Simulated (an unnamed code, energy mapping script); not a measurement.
**CrPdO2: exchange couplings from total energies**

Aim: the exchange couplings of CrPdO2 from the energies of a few collinear orders, and the ordering temperature that they give.

Program: the unnamed code. Level of theory: PBEsol with U = 1.16 eV on Cr d, ortho-atomic projectors; plane waves, U on orthogonalised atomic orbitals unless named otherwise, collinear spin, no spin–orbit coupling. Results are calculated unless marked as measured.

**1. The structure**

It takes space group R-3m (No. 166, trigonal). Conventional cell: a = 2.944 Å, b = 2.944 Å, c = 18.058 Å, α = 90.00°, β = 90.00°, γ = 120.00°. Nearest to Cr lie 6 O at 1.97 Å. Nearest to Pd lie 2 O at 2.01 Å. Nearest to O lie 3 Cr at 1.97 Å and 1 Pd at 2.01 Å. Farther neighbours and most contacts between anions are not listed.

The cell comes from a database of computed structures, and need not be the one that the compound takes in experiment.

A Hubbard U penalises fractional filling of the shell. It raises the cost of virtual hops to the neighbours, so couplings that rest on such hops usually weaken.

**2. Which atoms carry moments**

One run in the crystal's own cell, under PBEsol with U = 2.8 eV on Cr d, ortho-atomic projectors, shows which elements keep a moment. Transition or f elements with 0.3 μB or more enter the spin model; moments induced on other atoms do not.

input.yaml

```yaml
crystal:
  lattice:
    - [1.47205629, 0.849892095, 6.01939764]
    - [-1.47205629, 0.849892095, 6.01939764]
    - [0.0, -1.699784191, 6.01939764]
  atoms:
    - { symbol: Cr, position: [0.5, 0.5, 0.5], spin: 3.0 }
    - { symbol: Pd, position: [0.0, 0.0, 0.0] }
    - { symbol: O, position: [0.88867409, 0.88867409, 0.88867409] }
    - { symbol: O, position: [0.11132591, 0.11132591, 0.11132591] }
magnetization:
  spin_polarized: true
kpoints:
  mp_grid: { grid: [10, 10, 10] }
hamiltonian:
  xc: pbesol
  hubbard:
    sites: [{ species: Cr, l: d, u_eff: 2.8 }]
    projectors: ortho-atomic
scf:
  occupations: { method: fermi_dirac, width: 0.05 }
output:
  eigenvalues: true
```

The run is started by

```bash
dft run input.yaml --threads 4 --pin off --max-ram 8192MiB --backend cpu --events-out ev --progress --plain --runs-dir out
```

Numbers of over 12 decimals in the logs are rounded to 6 here.

What it wrote:

```text
basis.fft_grid_basis auto: the FFT boxes are laid along the combinations [[1, 0, -1], [0, 1, -1], [0, 0, 1]] of the cell's own vectors, 2.944, 2.944 and 6.255 Å long. The dense box has 20×20×45 points. Along the cell's own vectors, as sized, it would have 45×45×45, 5.06 times as many. Of the 12 symmetry operations that the crystal satisfies within crystal.symmetry.tolerance (time reversal apart; of a slab, those that [...]
Engine: dft, aarch64-unknown-linux-gnu
Pseudopotentials: kind: paw
Pseudopotential: Cr, paw, valence charge 14, recommended cutoff 420 eV (normal), Cr.paw
Pseudopotential: Pd, paw, valence charge 18, recommended cutoff 420 eV (normal), Pd.paw
Pseudopotential: O, paw, valence charge 6, recommended cutoff 420 eV (normal), O.paw
Functional definition: PBEsol
  exchange = pbesol_x
  correlation = pbesol_c
Crystal: 4 atoms, lattice volume = 45.185 Å³
Basis set: ecut = 420 eV, 885 PW (Γ), FFT grids on a1−a3, a2−a3, a3
Bands: 29, of which v1, the nominal top of the filled ones, is band 22 counted from 1 (21 counted from 0)
Symmetry: 12 space group operations
Space group: R-3m (ITA 166), of the structure as read, at distance tolerance 3.6e-5 Å
Magnetic group: BNS 166.97 (UNI 1327), of the structure as read, at distance tolerance 3.6e-5 Å
k-points: 116 of 1000
Non-local potential: Cr, projectors of the file, l = 0: 3, l = 1: 2, l = 2: 3, l = 3: 1
Non-local potential: Pd, projectors of the file, l = 0: 2, l = 1: 2, l = 2: 2, l = 3: 1
Non-local potential: O, projectors of the file, l = 0: 2, l = 1: 2, l = 2: 1
PAW form: soft (Blöchl's): semilocal exchange-correlation on the pseudo side does not see the compensation charge
PAW frozen core: Cr, regenerated for the run's functional, and the local potential with it (the file was generated under x = pbe(κ = 0.804, μ = 0.219515), c = pbe(β = 0.066725))
PAW frozen core: Pd, regenerated for the run's functional, and the local potential with it (the file was generated under x = pbe(κ = 0.804, μ = 0.219515), c = pbe(β = 0.066725))
PAW frozen core: O, regenerated for the run's functional, and the local potential with it (the file was generated under x = pbe(κ = 0.804, μ = 0.219515), c = pbe(β = 0.066725))
PAW one-centre angular grid: Cr, 590 points (default); XC on 64 Gauss nodes
PAW one-centre angular grid: Pd, 590 points (default); XC on 64 Gauss nodes
PAW one-centre angular grid: O, 110 points (default); XC on 64 Gauss nodes
Initial density: superposition of atomic densities (chi_scale 0.1, normalization cell, long waves kept (reshape's long-wave potential 0.23 eV rms))
Starting moments: Σ|m| = 3 μB on 1 of 4 sites
Initial wavefunctions: pseudopotential atomic-orbital guess
[...]
SCF iter  10: F=—  HF=-11376.171702 eV  |F-HF|=—  |Δ(HF+E_count)|=   3.45e-5  Δρ=2.26e-4 (↑2.26e-4 ↓6.21e-5)  dr2=1.37e-5  dr2_m=6.71e-6  M=2.856 μB ∫|m|=3.195 μB  β_m=0.75  ethr=2.86e-7  ⟨swp⟩=2.0  Hψ=11086  notcnv=0  defer=303
SCF iter  11: F=—  HF=-11376.171702 eV  |F-HF|=—  |Δ(HF+E_count)|=   1.92e-8  Δρ=5.88e-5 (↑5.32e-5 ↓5.88e-5)  dr2=5.17e-6  dr2_m=3.82e-7  M=2.856 μB ∫|m|=3.193 μB  β_m=0.69  ethr=3.11e-8  ⟨swp⟩=2.1  Hψ=10440  notcnv=0  defer=303
SCF iter  12: F=—  HF=-11376.171701 eV  |F-HF|=—  |Δ(HF+E_count)|=   6.58e-7  Δρ=2.21e-5 (↑2.21e-5 ↓1.64e-5)  dr2=9.20e-7  dr2_m=8.41e-8  M=2.856 μB ∫|m|=3.193 μB  β_m=0.80  ethr=1.18e-8  ⟨swp⟩=2.4  Hψ=9890  notcnv=0  defer=303
SCF iter  13: F=—  HF=-11376.171701 eV  |F-HF|=—  |Δ(HF+E_count)|=   5.03e-9  Δρ=8.52e-6 (↑6.06e-6 ↓8.52e-6)  dr2=2.10e-7  dr2_m=6.65e-9  M=2.856 μB ∫|m|=3.193 μB  β_m=0.88  ethr=2.09e-9  ⟨swp⟩=1.5  Hψ=7116  notcnv=0  defer=303
SCF iter  14: F=-11376.171701 eV  HF=-11376.171701 eV  |F-HF|=6.65e-8  |Δ(HF+E_count)|=   2.80e-8  Δρ=4.56e-6 (↑4.56e-6 ↓3.21e-6)  dr2=7.38e-8  dr2_m=1.55e-9  M=2.856 μB ∫|m|=3.193 μB  ethr=2.27e-10  ⟨swp⟩=6.7  Hψ=17754  notcnv=0
SCF 1 converged in 14 iterations: F = -11376.171701 eV  dr2 = 7.38e-8
[...]
SCF converged after 14 iterations
Magnetization: 2.8561 μB (23.4281 up, 20.5719 down)
Absolute magnetization: 3.1934 μB (∫|ρ↑−ρ↓|, with the PAW one-centre terms)
Spin contamination: 0.1600 ħ² per cell (⟨S²⟩ above its minimum at these occupations)
Per-site moments (μB) at R_I (Å): [(2.425902, 0.813365), (-0.060394, 0.829267), (-0.032495, 0.813365), (-0.032495, 0.813365)]
Free energy (F): -11376.171701 eV
Harris-Foulkes:  -11376.171701 eV  (|F-HF|=6.65e-8)
Internal energy: -11376.162979 eV  (E = F + TS)
E sigma→0 (E₀):  -11376.167340 eV
Entropy (-TS):   -0.008722 eV (-2.181 meV/atom)
Fermi energy:    13.447517 eV
--- Per-component energies (eV) ---
  E_band       = -437.103744
  E_kinetic    = 1201.588788
  E_local      = -4197.728811  (includes V_loc(G=0)·N_el)
  E_nonlocal   = 399.426479
  E_hartree    = 1686.953418
  E_xc         = -449.087164
  E_vxc        = -571.917366  (∫ρ·V_xc dr)
  E_hubbard    = 1.595802  (on-site DFT+U / exact-exchange correction)
  E_vhub       = -2.970861  (the Hubbard potential's part of the band-sum identity)
  E_paw        = -5157.621442  (= ΣΔE_a)
  E_vpaw       = -639.409286  (= ΣTr[D̂ρ^β])
  E_aug_tail   = 0.005625  (compensation charges beyond the density's cutoff)
  E_ewald      = -4861.828773
  E_core_change = 0.533099  (= ΣΔE_core)
  E_smearing   = -0.008722  (= −TS)
  E_closure    = -0.000000  (closes the sum)
  Σ components = -11376.171701   (vs F -11376.171701, Δ=0.00e0)
--- Band table (eV; the first three rows and the last of 232) ---
  k-point 0 ↑: bands = [... 18 lower, 10.9494, 11.2835, 11.2835, 12.0345, 12.1995, 12.1995, 16.2991, 16.7519, ... 3 higher]
  k-point 1 ↑: bands = [... 18 lower, 11.3387, 11.3459, 11.4280, 12.0515, 12.1425, 12.3253, 16.3869, 16.5723, ... 3 higher]
  k-point 2 ↑: bands = [... 18 lower, 11.3912, 11.4764, 11.8198, 12.0298, 12.2538, 12.5802, 16.0269, 16.5689, ... 3 higher]
  k-point 115 ↓: bands = [... 18 lower, 11.1762, 12.8451, 12.8451, 16.3182, 16.3182, 17.0543, 17.5786, 18.2255, ... 3 higher]
Occupation matrices written to <dir>
```

Elapsed: 6.1 s, on 4 threads of Arm Neoverse V2, shared host; peak memory 0.54 GiB.

Reading the cycles: dr2 is the Hartree energy of the density residual (eV), the measure of convergence; HF is the Harris–Foulkes estimate of the energy, which meets the free energy F at convergence.

Spin moment in the sphere by atom:

| atom | spin moment in the sphere (μB) |
| --- | --- |
| Cr1 | 2.43 |
| Pd2 | -0.06 |
| O3 | -0.03 |
| O4 | -0.03 |

The run ends ferromagnetic; Cr carries the moments.

**3. Seed run in the crystal's own cell**

A corrected shell can settle in several orbital fillings. One parallel run, with an occupation width a fifth wider than the orders use, therefore is to supply the occupation matrices. All orders start from them.

input.yaml, the sections that differ from step 2:

```yaml
kpoints:
  mp_grid: { grid: [15, 15, 15] }
hamiltonian:
  xc: pbesol
  hubbard:
    sites: [{ species: Cr, l: d, u_eff: 1.16 }]
    projectors: ortho-atomic
scf:
  occupations: { method: fermi_dirac, width: 0.06 }
# crystal, magnetization, output: as in step 2
```

What it wrote:

```text
[...]
Crystal: 4 atoms, lattice volume = 45.185 Å³
Basis set: ecut = 420 eV, 885 PW (Γ), FFT grids on a1−a3, a2−a3, a3
Bands: 29, of which v1, the nominal top of the filled ones, is band 22 counted from 1 (21 counted from 0)
Symmetry: 12 space group operations
[...]
k-points: 344 of 3375
[...]
Starting moments: Σ|m| = 3 μB on 1 of 4 sites
[...]
SCF iter   1: F=—  HF=-11377.483721 eV  |F-HF|=—  |Δ(HF+E_count)|=         —  Δρ=7.08e-2 (↑7.08e-2 ↓6.47e-2)  dr2=1.02e1  dr2_m=1.95e-1  M=2.892 μB ∫|m|=3.208 μB  β_m=1.00  ethr=3.10e-3  ⟨swp⟩=5.6  Hψ=70658  notcnv=0
[...]
SCF iter  16: F=-11377.147158 eV  HF=-11377.147158 eV  |F-HF|=3.18e-8  |Δ(HF+E_count)|=   7.36e-8  Δρ=3.70e-6 (↑3.70e-6 ↓3.30e-6)  dr2=4.24e-8  dr2_m=2.77e-9  M=2.902 μB ∫|m|=3.036 μB  ethr=2.27e-10  ⟨swp⟩=5.4  Hψ=60698  notcnv=0
SCF 1 converged in 16 iterations: F = -11377.147158 eV  dr2 = 4.24e-8
[...]
SCF converged after 16 iterations
Magnetization: 2.9020 μB (23.4510 up, 20.5490 down)
Absolute magnetization: 3.0399 μB (∫|ρ↑−ρ↓|, with the PAW one-centre terms)
[...]
Per-site moments (μB) at R_I (Å): [(2.367101, 0.813365), (0.00108818, 0.829267), (-0.010275, 0.813365), (-0.010275, 0.813365)]
Free energy (F): -11377.147158 eV
[...]
Internal energy: -11377.137198 eV  (E = F + TS)
E sigma→0 (E₀):  -11377.142178 eV
Entropy (-TS):   -0.009960 eV (-2.490 meV/atom)
Fermi energy:    13.484923 eV
[...]
--- Band table (eV; the first three rows and the last of 688) ---
  k-point 0 ↑: bands = [... 18 lower, 11.2130, 11.6995, 11.6995, 12.2718, 12.2718, 12.5602, 16.2969, 16.6684, ... 3 higher]
  k-point 1 ↑: bands = [... 18 lower, 11.3000, 11.7362, 11.7532, 12.2813, 12.3661, 12.5744, 16.3664, 16.5487, ... 3 higher]
  k-point 2 ↑: bands = [... 18 lower, 11.5058, 11.6729, 11.8071, 12.3312, 12.5974, 12.6320, 16.2108, 16.5635, ... 3 higher]
  k-point 343 ↓: bands = [... 18 lower, 11.2978, 12.7691, 12.8190, 15.6800, 15.7756, 16.5685, 17.3624, 17.9206, ... 3 higher]
Occupation matrices written to <dir>
```

Elapsed: 20 s, on 4 threads; peak memory 0.95 GiB; 76 s of CPU time.

Numbers from this step:

```
final state                       : ferromagnetic
electrons in the corrected shells : 4.444 e
largest moment                    : 2.367 μB
```

**4. Order 1: parallel, cell A of 8 atoms**

The parallel order is the zero of energy for this cell and mesh.

input.yaml

```yaml
crystal:
  lattice:
    - [-1.47205629, 2.549676286, 0.0]
    - [-4.41616887, -2.549676286, 0.0]
    - [1.47205629, 0.849892095, 6.01939764]
  atoms:
    - { symbol: Cr, position: [0.5, 0.0, 0.5], spin: 3.0 }
    - { symbol: Cr, position: [0.0, 0.5, 0.5], spin: 3.0 }
    - { symbol: Pd, position: [0.5, 0.5, 0.0] }
    - { symbol: Pd, position: [0.0, 0.0, 0.0] }
    - { symbol: O, position: [0.5, 0.38867409, 0.66602227] }
    - { symbol: O, position: [0.0, 0.88867409, 0.66602227] }
    - { symbol: O, position: [0.5, 0.61132591, 0.33397773] }
    - { symbol: O, position: [0.0, 0.11132591, 0.33397773] }
magnetization:
  spin_polarized: true
kpoints:
  mp_grid: { grid: [13, 8, 7] }
hamiltonian:
  xc: pbesol
  hubbard:
    sites:
      - { species: Cr, l: d, u_eff: 1.16 }
      - { site: 0, l: d, u_eff: 1.16, starting_ns: [{ spin: up, occupation_matrix: cr1_major }, { spin: down, occupation_matrix: cr1_minor }] }
      - { site: 1, l: d, u_eff: 1.16, starting_ns: [{ spin: up, occupation_matrix: cr1_major }, { spin: down, occupation_matrix: cr1_minor }] }
    projectors: ortho-atomic
    occupation_matrices:
      cr1_major:
        matrix:
          - [0.968, 0.0, 0.0, 0.0, 0.0]
          - [0.0, 0.573, 0.0, 0.0, -0.287]
          - [0.0, 0.0, 0.573, -0.287, 0.0]
          - [0.0, 0.0, -0.287, 0.754, 0.0]
          - [0.0, -0.287, 0.0, 0.0, 0.754]
      cr1_minor:
        matrix:
          - [0.096, 0.0, 0.0, 0.0, 0.0]
          - [0.0, 0.199, 0.0, 0.0, 0.072]
          - [0.0, 0.0, 0.199, 0.072, 0.0]
          - [0.0, 0.0, 0.072, 0.163, 0.0]
          - [0.0, 0.072, 0.0, 0.0, 0.163]
scf:
  occupations: { method: fermi_dirac, width: 0.05 }
output:
  eigenvalues: true
  write_density: true
  write_potential: true
  elf: true
  volumetric_format: npy
```

What it wrote:

```text
[...]
Crystal: 8 atoms, lattice volume = 90.370 Å³
Basis set: ecut = 420 eV, 1759 PW (Γ)
Bands: 57, of which v1, the nominal top of the filled ones, is band 44 counted from 1 (43 counted from 0)
Symmetry: 8 space group operations
[...]
k-points: 203 of 728
[...]
Starting moments: Σ|m| = 6 μB on 2 of 8 sites
[...]
SCF iter   1: F=—  HF=-22755.341675 eV  |F-HF|=—  |Δ(HF+E_count)|=         —  Δρ=6.82e-2 (↑6.82e-2 ↓6.28e-2)  dr2=1.58e1  dr2_m=4.98e-1  M=5.737 μB ∫|m|=6.140 μB  β_m=0.30  ethr=3.10e-3  ⟨swp⟩=5.9  Hψ=77169  notcnv=0  defer=33
[...]
SCF iter  15: F=—  HF=-22754.294171 eV  |F-HF|=—  |Δ(HF+E_count)|=   5.21e-5  Δρ=1.52e-4 (↑1.41e-4 ↓1.52e-4)  dr2=1.79e-7  dr2_m=1.77e-5  M=5.872 μB ∫|m|=6.101 μB  β_m=0.30  ethr=4.95e-10  ⟨swp⟩=2.1  Hψ=38195  notcnv=0  defer=2101
[...]
spin-set hold released at iteration 15 (settled: charge residual and site-moment steps within their bounds): the magnetisation degrees of freedom join the quasi-Newton model from the next iteration; the mixer history was flushed
SCF iter  16: F=—  HF=-22754.294200 eV  |F-HF|=—  |Δ(HF+E_count)|=   2.86e-5  Δρ=1.26e-4 (↑1.26e-4 ↓1.23e-4)  dr2=2.32e-8  dr2_m=1.28e-5  M=5.872 μB ∫|m|=6.100 μB  β_m=0.65  ethr=1.14e-10  ⟨swp⟩=9.5  Hψ=74081  notcnv=0
[...]
SCF iter  19: F=-22754.294236 eV  HF=-22754.294236 eV  |F-HF|=2.67e-8  |Δ(HF+E_count)|=   8.02e-8  Δρ=7.45e-6 (↑7.45e-6 ↓2.23e-6)  dr2=3.54e-8  dr2_m=1.44e-8  M=5.873 μB ∫|m|=6.096 μB  ethr=2.64e-11  ⟨swp⟩=1.9  Hψ=71647  notcnv=0
SCF 1 converged in 19 iterations: F = -22754.294236 eV  dr2 = 3.54e-8
[...]
SCF converged after 19 iterations
Magnetization: 5.8726 μB (46.9363 up, 41.0637 down)
Absolute magnetization: 6.1017 μB (∫|ρ↑−ρ↓|, with the PAW one-centre terms)
[...]
Per-site moments (μB) at R_I (Å): [(2.368629, 0.813365), (2.368629, 0.813365), (0.023080, 0.829267), (0.023080, 0.829267), (-0.00896023, 0.813365), (-0.00896023, 0.813365), (-0.00896023, 0.813365), (-0.00896023, 0.813365)]
Free energy (F): -22754.294236 eV
[...]
Internal energy: -22754.282584 eV  (E = F + TS)
E sigma→0 (E₀):  -22754.288410 eV
Entropy (-TS):   -0.011652 eV (-1.456 meV/atom)
Fermi energy:    13.453289 eV
[...]
--- Specified on-site occupations, and those of the state reported ---
  electrons in the specified blocks: 8.8840 specified, 8.8867 found
  site 0 (l=d) ↑: largest change of an orbital's occupation 0.0014; electrons 3.6220 specified, 3.6240 found; spectral distance 0.0015
[...]
site 0 (l=d) ↓: largest change of an orbital's occupation 0.0010; electrons 0.8200 specified, 0.8193 found; spectral distance 0.0012
[...]
--- Band table (eV; the first three rows and the last of 406) ---
  k-point 0 ↑: bands = [... 40 lower, 11.9471, 12.2647, 12.2679, 12.5498, 12.5579, 12.8413, 13.0785, 14.1824, ... 9 higher]
  k-point 1 ↑: bands = [... 40 lower, 12.0308, 12.3674, 12.3710, 12.5496, 12.7141, 12.8427, 13.0785, 14.1896, ... 9 higher]
  k-point 2 ↑: bands = [... 40 lower, 12.2097, 12.5491, 12.6163, 12.6201, 12.8505, 12.9522, 13.0785, 14.2104, ... 9 higher]
  k-point 202 ↓: bands = [... 40 lower, 13.7415, 13.8075, 15.6692, 15.7681, 16.6190, 16.6997, 16.7189, 16.7198, ... 9 higher]
Occupation matrices written to <dir>
```

The job ended after 69 s (4 threads; peak memory 1.7 GiB).

Spin moment in the sphere by atom:

| atom | spin moment in the sphere (μB) |
| --- | --- |
| Cr1 | 2.37 |
| Cr2 | 2.37 |
| Pd3 | 0.02 |
| Pd4 | 0.02 |
| O5 | -0.01 |
| O6 | -0.01 |
| O7 | -0.01 |
| O8 | -0.01 |

The run ends ferromagnetic.

Spin density in the bc plane at fractional x = 0.000, with atoms of Cr and Pd and O within 0.2 Å of it.

Ten even steps from '_' (0.0 e/Å³) to '@' (3.8 e/Å³), each cell a mean:
```
____________________________
____________________________
____________________________
____________________________
____________________________
____________________________
____________..::..__________
__________..++##--__________
__________..##@@==..________
____________====..__________
____________....____________
____________________________
____________________________
____________________________
____________________________
____________________________
____________________________
```
Columns run along b (5.1 Å), rows up along c (6.3 Å). Atoms in or near the plane, at fractional coordinates: Cr at (0.50, 0.50), Pd at (0.00, 0.00), O at (0.89, 0.67), O at (0.11, 0.33).

ELF in the bc plane at fractional x = 0.000, with atoms of Cr and Pd and O within 0.2 Å of it. It is the smooth field of the valence electrons, not physical close to the nuclei.

Ten even steps from '0' (0.02) to '9' (0.93), each cell a mean:
```
45311111111354
44211111111343
21000000000122
62000000002477
84000000015877
84000002117846
62000147516878
20101489723675
13531599831221
68872388510002
85684143100015
84684110000027
88751000000016
44310000000012
22211000000122
45521111111245
24421111111244
```
Columns run along b (5.1 Å), rows up along c (6.3 Å). Atoms in or near the plane, at fractional coordinates: Cr at (0.50, 0.50), Pd at (0.00, 0.00), O at (0.89, 0.67), O at (0.11, 0.33).

(Part 1 of 3 ends here.)

[Logs and program files are shortened in this print: banners, set-up blocks, solver, clock and traceback lines can be left out without a mark of their own.]

[Logs are printed without paths, hosts, clocks, repeated set-up lines and the standing remarks that a program may print on its own settings, such as how far it seeks lower states.]

[Hosts, paths, dates, database ids (printed as entryN), source tags and the programs' standing remarks are cut or masked in the printed files.]

[Where a cell is said to come from a database of computed structures, the database is the Materials Project.]
